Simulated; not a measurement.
# Monolayer T-CdI2, strain +3 %: surface electronic structure, part 2 of 2

Wanted: the bands by layer, the work function or ionisation potential, and valence spectra of monolayer T-CdI2, strain +3 %. Spin–orbit coupling is left out of the bands unless a step names it.

DFT, PBEsol, plane-wave PAW, scalar-relativistic; PAW set soft_1.

So far, gap on the k-mesh (eV): step 2 (relaxation) 2.59.

## Step 3: Layer-resolved bands, DOS and potential

The main run: bands along the zone's path, the projected DOS and the planar potential.

Input file input.yaml:

```yaml
crystal:
  lattice:
    - [4.3713200002, 0.0, 0.0]
    - [-2.1856600001, 3.7856741682, 0.0]
    - [0.0, 0.0, 18.4185256]
  atoms:
    - { symbol: I, position: [0.3333333333, 0.6666666667, 0.5885784077] }
    - { symbol: Cd, position: [0.0, 0.0, 0.5] }
    - { symbol: I, position: [0.6666666667, 0.3333333333, 0.4114215923] }
kpoints:
  mp_grid: { grid: [6, 6, 1] }
scf:
  occupations: { method: fermi_dirac, width: 0.02 }
  n_extra_bands: 8
hamiltonian:
  xc: pbesol
  pseudopotentials: { kind: paw, paw: { folder: soft_1 }, xc_functional: pbe }
output:
  forces: true
  write_potential: true
  volumetric_format: []
  dos:
    projected: true
    de: 0.05
    e_range: [-30, 12]
    method: { smearing: { sigma: 0.12, scheme: gaussian } }
  eigenstates:
    kpoints:
      - [0.33333333, 0.33333333, 0.0]
      - [0.31666667, 0.31666667, 0.0]
      - [0.3, 0.3, 0.0]
      - [0.28333333, 0.28333333, 0.0]
      - [0.26666667, 0.26666667, 0.0]
      - [0.25, 0.25, 0.0]
      # [... 40 more points ...]
      - [0.36666667, 0.26666667, 0.0]
      - [0.35, 0.3, 0.0]
    e_range: [-8.0, 6.0]
    unfold:
      supercell_matrix: [[1, 0, 0], [0, 1, 0], [0, 0, 1]]
      layers:
        axis: 3
        edges: [0.194249, 0.433566, 0.467424, 0.532576, 0.566434, 0.805751]
```

The run is started by

```
$ dft run input.yaml --threads 4 --pin off --max-ram 11264MiB --backend cpu --events-out ev --progress --plain --runs-dir out
```

Numbers of over 12 decimals in the logs are rounded to 6 here.

Log:

```text
[...]
Crystal: 3 atoms, lattice volume = 304.797 Å³
Basis set: ecut = 420 eV, 5983 PW (Γ), exchange–correlation on 60×60×250 points (8 copies of the dense FFT grid, shifted against one another)
Bands: 35, of which v1, the nominal top of the filled ones, is band 27 counted from 1 (26 counted from 0)
Symmetry: 12 space group operations
[...]
k-points: 7 of 36
[...]
SCF iter   7: F=-23050.514290 eV  HF=-23050.514290 eV  |F-HF|=4.78e-8  |Δ(HF+E_count)|=   7.80e-8  Δρ=4.45e-6  dr2=9.19e-8  ethr=1.85e-10  ⟨swp⟩=19.1  Hψ=2151  notcnv=0
SCF 1 converged in 7 iterations: F = -23050.514290 eV  dr2 = 9.19e-8
[...]
NSCF: frozen V_eff on 48 k-points
[...]
SCF converged after 7 iterations
Free energy (F): -23050.514290 eV
[...]
Internal energy: -23050.514290 eV  (E = F + TS)
E sigma→0 (E₀):  -23050.514290 eV
Fermi energy:    -0.827522 eV
[...]
--- Forces (eV/Å), atoms counted from 1 ---
  atom   1  I      0.00000000     0.00000000     0.01681155
  atom   2  Cd     0.00000000     0.00000000     0.00000000
  atom   3  I     -0.00000000    -0.00000000    -0.01681155
  max |Σ_I F_I| component: 1.85e-17 eV/Å
--- Band table (eV; the first three rows and the last of 7) ---
  k-point 0: bands = [... 23 lower, -2.4459, -2.4459, -2.1772, -2.1772, 0.6415, 2.2232, 3.9644, 3.9644, ... 4 higher]
  k-point 1: bands = [... 23 lower, -2.8039, -2.7185, -2.5243, -2.1282, 1.1345, 2.8788, 3.6475, 4.2469, ... 4 higher]
  k-point 2: bands = [... 23 lower, -3.3103, -3.2961, -2.3976, -2.1898, 0.7943, 3.1101, 4.3056, 4.8910, ... 4 higher]
  k-point 6: bands = [... 23 lower, -4.3183, -3.8863, -2.4759, -2.4759, 1.1977, 4.3802, 4.3802, 5.4982, ... 4 higher]
```

The job ended after 19 s (4 threads of Intel Xeon at 2.50GHz (Skylake/Cascade Lake), shared host; peak memory 0.71 GiB; 54 s of CPU time).

The column dr2 measures how far the density is from self-consistency, as an energy; F and HF (Harris–Foulkes) agree once it is small.

This step gave:

| Item | Value |
| --- | --- |
| free energy | -23050.5143 eV |
| zero of energy | valence-band maximum |
| share of occupied states in no projected shell | 0.0093 of the occupied states in the window |

A(k,E), total over k along the path and E. Zero: valence-band maximum.

Values in eV⁻¹, 12 rows by 16 columns, each cell a mean:
```
0.6 0.9 1.4 2.0 2.1 2.7 3.3 3.2 2.1 1.2 0.7 0.5 0.4 0.8 1.1 0.6
0.0 0.0 0.1 0.1 0.6 0.9 0.7 0.9 0.9 0.9 0.8 0.8 0.8 0.3 0.1 0.0
0.7 0.7 0.7 0.8 0.7 0.3 0.3 0.2 0.5 0.5 0.1 0.1 0.1 0.1 0.3 0.7
0.2 0.3 0.2 0.2 0.2 0.7 0.9 0.8 0.5 0.5 0.8 0.9 0.9 0.9 0.6 0.2
0.0 0.0 0.0 0.0 0.0 0.1 0.1 0.1 0.1 0.0 0.1 0.1 0.1 0.1 0.0 0.0
0.1 0.2 0.2 0.2 0.3 0.5 0.8 0.7 0.6 0.5 0.4 0.3 0.3 0.2 0.2 0.1
1.7 1.7 2.1 2.5 3.0 3.8 3.6 3.7 3.4 2.8 1.9 1.7 1.7 1.7 1.7 1.7
1.5 1.7 1.7 1.8 1.3 0.2 0.1 0.1 0.6 1.2 1.6 1.7 1.7 1.7 1.7 1.5
1.2 1.0 0.6 0.6 0.8 0.8 0.9 0.9 0.8 0.8 0.8 0.9 0.9 0.9 1.0 1.2
0.9 0.9 0.8 0.4 0.1 0.1 0.1 0.1 0.1 0.2 0.7 0.9 0.9 0.9 0.8 0.9
0.0 0.0 0.0 0.0 0.0 0.0 0.0 0.0 0.0 0.0 0.0 0.0 0.0 0.0 0.0 0.0
0.0 0.0 0.0 0.0 0.0 0.0 0.0 0.0 0.0 0.0 0.0 0.0 0.0 0.0 0.0 0.0
```
Columns: k along the path (Å⁻¹) from 0 to 2.27; rows upwards: E (eV) from -6.40 to 6.39.

A(k,E), top over k along the path and E. Zero: valence-band maximum.

Values in eV⁻¹, 12 rows by 16 columns, each cell a mean:
```
0.16 0.25 0.40 0.59 0.59 0.67 0.78 0.75 0.57 0.35 0.23 0.17 0.11 0.23 0.29 0.15
0.01 0.01 0.02 0.03 0.17 0.26 0.20 0.24 0.26 0.24 0.22 0.22 0.23 0.09 0.01 0.01
0.20 0.17 0.17 0.17 0.16 0.06 0.08 0.05 0.11 0.11 0.03 0.02 0.01 0.02 0.07 0.19
0.05 0.07 0.06 0.04 0.05 0.16 0.19 0.19 0.11 0.11 0.19 0.21 0.21 0.21 0.16 0.06
0.01 0.01 0.01 0.01 0.01 0.02 0.02 0.02 0.02 0.01 0.01 0.02 0.02 0.02 0.01 0.01
0.04 0.05 0.07 0.07 0.09 0.18 0.28 0.24 0.21 0.19 0.15 0.12 0.11 0.07 0.05 0.04
0.55 0.56 0.72 0.84 1.00 1.28 1.22 1.25 1.12 0.92 0.63 0.56 0.57 0.58 0.56 0.55
0.50 0.53 0.49 0.53 0.41 0.06 0.03 0.04 0.19 0.36 0.52 0.51 0.51 0.52 0.53 0.50
0.35 0.28 0.19 0.15 0.19 0.20 0.21 0.21 0.20 0.18 0.21 0.28 0.27 0.28 0.29 0.34
0.19 0.20 0.18 0.09 0.03 0.02 0.02 0.02 0.03 0.06 0.16 0.20 0.21 0.20 0.19 0.19
0.01 0.01 0.01 0.01 0.00 0.00 0.00 0.00 0.00 0.01 0.01 0.01 0.01 0.01 0.01 0.01
0.00 0.00 0.00 0.00 0.00 0.00 0.00 0.00 0.00 0.00 0.00 0.00 0.00 0.00 0.00 0.00
```
Columns: k along the path (Å⁻¹) from 0 to 2.27; rows upwards: E (eV) from -6.40 to 6.39.

A(k,E), middle over k along the path and E. Zero: valence-band maximum.

Ten even steps from '0' (0.00 eV⁻¹) to '9' (1.08 eV⁻¹), each cell a mean:
```
234455322369996522211100002432
000001344331113310011000121000
000000001110001222111111000000
000000000001111000000000000000
000000000000000000000000000000
333333333321002333321000002333
000000000002221000013333331000
000000000000000000000000000000
000000000000000000000000000000
000000000000000000000000000000
000000000001110000000000000000
333222233345554432222333333333
000111102320001222221111000000
001112342000000012012333332110
544432100000000000221000001345
000000000111111110001222222110
111223333222222233332100000001
222100000000000000001223332222
000000000000000000000000000000
000000000000000000000000000000
000000000000000000000000000000
000000000000000000000000000000
```
Columns: k along the path (Å⁻¹) from 0 to 2.27; rows upwards: E (eV) from -6.40 to 6.39.

Peaks of A(k,E) at the labelled points: for each region the eleven nearest the zero at most, each over 6 % of that point's highest, and the highest may be left out; weight and spread sum the levels within three half widths or 0.3 eV, so near peaks share levels. Peaks of the spectral function, the first 40 of 58 rows:

```tsv
point	weight on	E (eV)	A (1/eV)	weight near the peak	rms spread of levels (eV)
K	total	-3.6	3.991	1	0
K	total	-2.2	8.009	2	0
K	total	-1.76	4.278	1	0
K	total	-0.34	7.905	2	0
K	total	3.32	3.974	1	0
K	top	-3.6	0.878	0.219	0
K	top	-2.2	2.264	0.563	0
K	top	-1.76	1.538	0.365	0
K	top	-0.34	2.55	0.645	0
K	top	3.32	1.062	0.267	0
K	middle	-3.6	1.011	0.254	0
K	middle	-2.2	1.616	0.409	0
K	middle	-1.76	0.209	0.037	0
K	middle	-0.34	1.089	0.275	0
K	middle	3.32	1.081	0.272	0
Γ	total	-2.96	3.95	1	0
Γ	total	-0.48	5.728	3	0.082
Γ	total	-0.32	9.311	5	0.172
Γ	total	-0.06	8.665	4	0.134
Γ	total	2.76	3.964	1	0
Γ	total	4.36	3.977	1	0
Γ	total	6.12	11.68	4	0.061
Γ	top	-2.96	0.949	0.24	0
Γ	top	-0.32	3.241	1.702	0.169
Γ	top	-0.06	3.025	1.405	0.134
Γ	top	2.76	0.874	0.22	0
Γ	top	4.36	1.12	0.282	0
Γ	top	6.14	2.504	0.939	0.064
Γ	middle	-2.96	1.171	0.297	0
Γ	middle	-0.48	0.658	0.265	0.087
Γ	middle	-0.32	0.674	0.463	0.189
Γ	middle	-0.06	0.839	0.327	0.131
Γ	middle	2.76	0.941	0.238	0
Γ	middle	4.36	0.508	0.127	0
Γ	middle	6.1	2.943	0.785	0.033
M	total	-3.68	4	1	0
M	total	-2.64	3.982	1	0
M	total	-1.36	4.953	2	0.074
M	total	-1.24	4.978	2	0.074
M	total	-0.24	5.097	2	0.067
```

The DOS has structure finer than the step of the table below, so its rows give means over 0.5 eV, whole bins alone (the curve runs from -13.6 to 7.43 eV). Peaks (eV: height): total -11.17: 11.4, -7.17: 32.3, 6.53: 8.51, 7.13: 8.60; I 5p -2.37: 3.14, -1.77: 4.61, -1.27: 6.51, -0.17: 7.70; Cd 4d -7.17: 31.6; I 5s -11.17: 10.9; Cd 5s -11.67: 0.237, -3.57: 1.54, 3.13: 1.82.

* holds the states left over by the projection beside any projected weight of its own. The DOS by E, zero at the valence-band maximum; means over each step; values in states/eV/cell:

```tsv
E (eV)	total	I 5p	Cd 4d	I 5s	Cd 5s	Cd 5p*
-12.5	0	0	0	0	0	0
-12.0	0.227	0.00180	2.2e-4	0.192	0.0326	1.5e-4
-11.5	4.03	0.0261	0.0683	3.74	0.192	0.00594
-11.0	3.74	0.0104	0.116	3.59	0.0193	0.00653
-10.5	0	0	0	1.1e-5	0	0
-10.0	0	0	0	0	0	0
-9.5	0	0	0	0	0	0
-9.0	0	0	0	0	0	0
-8.5	0	0	0	0	0	0
-8.0	1.0e-4	0	1.0e-4	0	0	0
-7.5	6.23	0.130	6.07	0.0265	0.00195	0.00501
-7.0	13.8	0.176	13.4	0.147	0.00640	0.00773
-6.5	0.00524	9.8e-5	0.00489	2.4e-4	1.0e-5	0
-6.0	0	0	0	0	0	0
-5.5	0	0	0	0	0	0
-5.0	0	0	0	0	0	0
-4.5	0	0	0	0	0	0
-4.0	0.165	0.0960	0.00217	0.00242	0.0637	9.1e-4
-3.5	2.57	1.48	0.0241	0.0747	0.968	0.0166
-3.0	1.32	0.825	0.0119	0.0945	0.379	0.0113
-2.5	1.97	1.88	0.0130	0.00895	0.00141	0.0688
-2.0	2.24	2.12	0.0224	0.00606	0.00671	0.0838
-1.5	3.17	3.01	0.0186	0.00416	0.0126	0.118
-1.0	2.67	2.55	0.0175	0.00421	0.00623	0.0882
-0.5	5.80	5.61	0.102	0.00482	0.00829	0.0700
0.0	4.10	3.99	0.0915	5.8e-4	5.9e-4	0.0146
0.5	0.00612	0.00596	1.5e-4	0	0	1.6e-5
1.0	0	0	0	0	0	0
1.5	0	0	0	0	0	0
2.0	2.9e-4	1.0e-4	0	0	1.5e-4	2.5e-5
2.5	0.398	0.142	6.9e-4	0.00729	0.214	0.0347
3.0	2.40	0.925	0.00212	0.0420	1.21	0.214
3.5	1.20	0.475	8.0e-4	0.0327	0.609	0.0866
4.0	0.0194	3.6e-5	0	4.7e-5	1.0e-5	0.0194
4.5	0.0977	2.1e-4	0	2.4e-4	8.1e-5	0.0972
5.0	1.25	0.0268	6.7e-5	0.00375	0.0255	1.19
5.5	0.940	0.0253	1.1e-4	0.00188	0.0171	0.896
6.0	3.32	0.0911	3.5e-4	0.00479	0.0484	3.17
6.5	5.40	0.103	6.9e-4	0.00123	0.00558	5.29
7.0	5.66	0.0948	6.2e-4	0.00119	0.0144	5.55
```

Sums over each group's atoms; a table of it gives point samples, which can step over narrow peaks. DOS of the group against E, zero at the valence-band maximum; values in states/eV:

```tsv
E (eV)	layer 2: Cd 4d	layer 1: I 5p	layer 3: I 5p	layer 1: I 5s	layer 3: I 5s	layer 2: Cd 5s
-13	0	0	0	0	0	0
-12	7.3e-5	3.2e-4	3.2e-4	0.0375	0.0375	0.0138
-11	0.0993	0.00386	0.00386	1.50	1.50	0.0116
-10	0	0	0	0	0	0
-9	0	0	0	0	0	0
-8	0	0	0	0	0	0
-7	12.8	0.0792	0.0792	0.0812	0.0812	0.00665
-6	0	0	0	0	0	0
-5	0	0	0	0	0	0
-4	4.1e-4	0.00711	0.00711	1.7e-4	1.7e-4	0.00914
-3	0.0135	0.418	0.418	0.0521	0.0521	0.391
-2	0.0193	0.862	0.862	0.00248	0.00248	0.00532
-1	0.0127	0.928	0.928	0.00151	0.00151	0.00478
0	0.0936	1.97	1.97	2.3e-4	2.3e-4	3.8e-4
1	0	0	0	0	0	0
2	0	0	0	0	0	0
3	0.00225	0.498	0.498	0.0175	0.0175	1.30
4	0	0	0	4.0e-6	4.0e-6	0
5	5.7e-5	0.0127	0.0127	0.00197	0.00197	0.0228
6	3.7e-4	0.0511	0.0511	0.00276	0.00276	0.0578
7	6.7e-4	0.0539	0.0539	4.8e-4	4.8e-4	0.0109
```

This run's widths, added to any smearing of the DOS itself: Gaussian 0.1 eV, Lorentzian 0.2 eV plus 0.05 an eV of depth. The intensity by binding energy, zero at the valence-band maximum; values in % of the maximum within 13 eV:

```tsv
binding energy (eV)	21.2 eV	60 eV	250 eV	1486.7 eV	8047.8 eV
-1	2.42	0.201	0.446	0.673	2.23
0	63.1	2.03	8.15	14.1	53.3
1	40.3	1.09	5.05	8.88	34.3
2	32.7	1.06	4.32	7.43	28.4
3	16.8	1.02	3.44	5.14	21.9
4	5.67	1.08	1.90	2.45	7.96
5	1.67	1.93	2.10	2.20	2.83
6	2.80	6.39	6.50	6.56	5.48
7	29.6	80.2	80.3	80.3	56.4
8	5.05	13.2	13.3	13.4	10.7
9	1.16	2.81	3.15	3.22	5.18
10	0.533	1.35	2.34	2.53	10.5
11	-	2.21	9.92	11.3	76.1
12	-	0.944	4.00	4.56	30.2
13	-	0.381	0.974	1.09	5.99
```

Maxima picked by a test of local sharpness, so broad peaks and shoulders can be missing; peaks within 0.45 eV of a curve's cut are left out. Valence peaks, by row:

```tsv
photon energy (eV)	binding energy (eV)	height (% of the maximum within 13 eV)	main shell	its share (%)
21.2	7.199	36.91	Cd 4d	92.55
21.2	3.499	20.32	I 5p	98.29
21.2	2.299	35.12	I 5p	99.15
21.2	1.749	46.07	I 5p	99.28
21.2	1.249	65.86	I 5p	99.45
21.2	0.2993	100	I 5p	99.46
60	7.199	100	Cd 4d	99.91
250	11.25	12.74	I 5s	88.77
250	7.199	100	Cd 4d	99.23
250	3.499	4.501	I 5p	49.96
250	2.299	4.676	I 5p	83.82
250	1.749	5.837	I 5p	88.2
250	1.249	8.04	I 5p	91.7
250	0.2493	12.64	I 5p	88.45
1487	11.25	14.57	I 5s	89.9
1487	7.199	100	Cd 4d	98.89
1487	3.499	6.584	I 5p	62.93
1487	2.299	8.016	I 5p	90.1
1487	1.749	10.21	I 5p	92.89
1487	1.249	14.29	I 5p	95.03
1487	0.2993	22.08	I 5p	93.41
8048	11.25	100	I 5s	98.04
8048	7.199	69.49	Cd 4d	90.95
8048	3.499	28.67	I 5p	58.07
8048	2.299	30.8	I 5p	94.21
8048	1.749	39.48	I 5p	96.54
8048	1.249	55.9	I 5p	97.63
8048	0.2993	84.22	I 5p	98.4
```

From the valence-band maximum. Table of planar mean, electrostatic potential by z:

```tsv
z (Å)	planar mean, electrostatic potential (eV)
0	6.52
1	6.52
2	6.52
3	6.52
4	6.52
5	6.50
6	6.06
7	-1.08
8	-3.31
9	-2.06
10	-1.79
11	-2.77
12	4.90
13	6.44
14	6.52
15	6.52
16	6.52
17	6.52
18	6.52
```

Window up to 7.4 eV. Shell moments, by row:

```tsv
element	shell	occupied states an atom	centre of occupied part (eV)	rms width of occupied part (eV)	centre up to the window's top (eV)	rms width up to the window's top (eV)
I	5s	1.974	-10.99	1.441	-10.82	2.134
I	5p	5.481	-1.352	1.325	-0.9464	1.911
Cd	5s	0.8493	-4.547	2.896	-0.1791	4.359
Cd	5p*	0.2486	-1.951	1.907	6.17	1.603
Cd	4d	9.993	-7.128	0.871	-7.125	0.8918
```

The spectra weight each projected shell by its atomic cross section (Dirac–Hartree–Slater) and angular factor, for linear light with the analyser at 30° from the polarisation. Broadening, on top of any smearing of the DOS itself: a Gaussian of 0.1 eV and a Lorentzian of 0.2 eV plus 0.05 times the binding energy (full widths), Fermi edge at 77 K. Each atom is damped by exp[−depth/(λ cos θ)], θ = 30° from the normal, λ from the universal curve. Curves are cut 10 eV under the photon energy, above any shell that the free atom's threshold puts out of reach, or at the lower edge of the window: 10.2 eV at 21.2 eV, 13.6 eV at 60 eV, 13.6 eV at 250 eV, 13.6 eV at 1486.7 eV and 13.6 eV at 8047.8 eV. A star in tables and legends marks shells that hold the states left over by the projection (0.9 % of the filled ones), a stand-in for orbitals that the files don't project on. Dipole terms alone, which is rough above 3 keV; no background, satellites or final-state effects.

Share of each shell in the spectrum's area (%), by photon energy:

```tsv
shell	21.2 eV	60 eV	250 eV	1486.7 eV	8047.8 eV
I 5s	0.0	1.7	11.5	11.6	37.9
I 5p	83.8	2.6	14.7	23.7	41.4
Cd 5s	0.0	0.2	1.0	1.0	3.0
Cd 4d	16.0	95.5	72.8	63.6	17.7
```

Regions along c: top from 10.4 to 14.8 Å, middle from 8.6 to 9.8 Å.

States with weight above 0.08 nearest the zero at K of the zone, within the window kept, -3.7 to 6.5 eV (levels that the program groups as degenerate share a row):

```tsv
E (eV)	weight, total	weight, top	weight, middle
-3.61	1.00	0.22	0.25
-2.19	2.00	0.56	0.41
-1.76	1.00	0.36	0.04
-0.35	2.00	0.65	0.28
3.33	1.00	0.27	0.27
```

States with weight above 0.08 nearest the zero at Γ of the zone, within the window kept, -3.7 to 6.5 eV (levels that the program groups as degenerate share a row):

```tsv
E (eV)	weight, total	weight, top	weight, middle
-2.97	1.00	0.24	0.30
-0.49	1.00	0.30	0.14
-0.32	2.00	0.70	0.13
-0.05	2.00	0.70	0.20
2.77	1.00	0.22	0.24
4.35	1.00	0.28	0.13
6.09	2.00	0.34	0.71
6.16	1.00	0.25	0.03
6.24	1.00	0.35	0.04
```

States with weight above 0.08 nearest the zero at M of the zone, within the window kept, -3.7 to 6.5 eV (levels that the program groups as degenerate share a row):

```tsv
E (eV)	weight, total	weight, top	weight, middle
-3.67	1.00	0.23	0.25
-2.65	1.00	0.30	0.15
-1.38	1.00	0.30	0.13
-1.23	1.00	0.31	0.17
-0.24	1.00	0.29	0.18
-0.11	1.00	0.38	0.06
2.59	1.00	0.24	0.28
5.19	1.00	0.29	0.14
```

The largest force component on a free atom is 0.017 eV/Å, so the atoms are at rest for these settings too.

## Step 4: What came out

* ionisation potential: 6.52 eV
* electron affinity (Kohn–Sham): 3.94 eV

What this shows: The valence top of monolayer T-CdI2, strain +3 % lies 6.52 eV below the vacuum and the lowest empty level 3.94 eV. The gap on the path is indirect, from a point between Γ and M to M. At 21.2 eV the valence spectrum has its highest listed peaks within 9.75 eV at 0.3 eV (I 5p), 1.2 eV (I 5p), 1.7 eV (I 5p), 2.3 eV (I 5p) and 7.2 eV (Cd 4d). At 1486.7 eV the valence spectrum has its highest listed peak within 13 eV at 7.2 eV (Cd 4d). The shell named is the one with most of the intensity, cross sections included, not always the one with most states there. In the main run, from 1486.7 eV towards hard X-rays the I 5s share grows by 26 points, as its cross section falls more slowly with photon energy than those of the shells it gains on. The strain counts from the parent's lattice, not from this functional's own. Semilocal functionals put filled localised shells such as Cd 4d too near the top of the filled states. Spin–orbit coupling is left out, which matters for the heavy atoms here. The affinity uses the Kohn–Sham gap, which is too small, so the true affinity is lower and the true ionisation potential usually higher.

[Logs are printed without paths, hosts, clocks, repeated set-up lines and the standing remarks that a program may print on its own settings, such as how far it seeks lower states.]

[Hosts, paths, dates, database ids (printed as entryN), source tags and the programs' standing remarks are cut or masked in the printed files.]

[Maps of the electrostatic potential energy from the program leave out the sawtooth potential of an applied field or a dipole correction, so their vacuum need not be flat; work functions include it.]
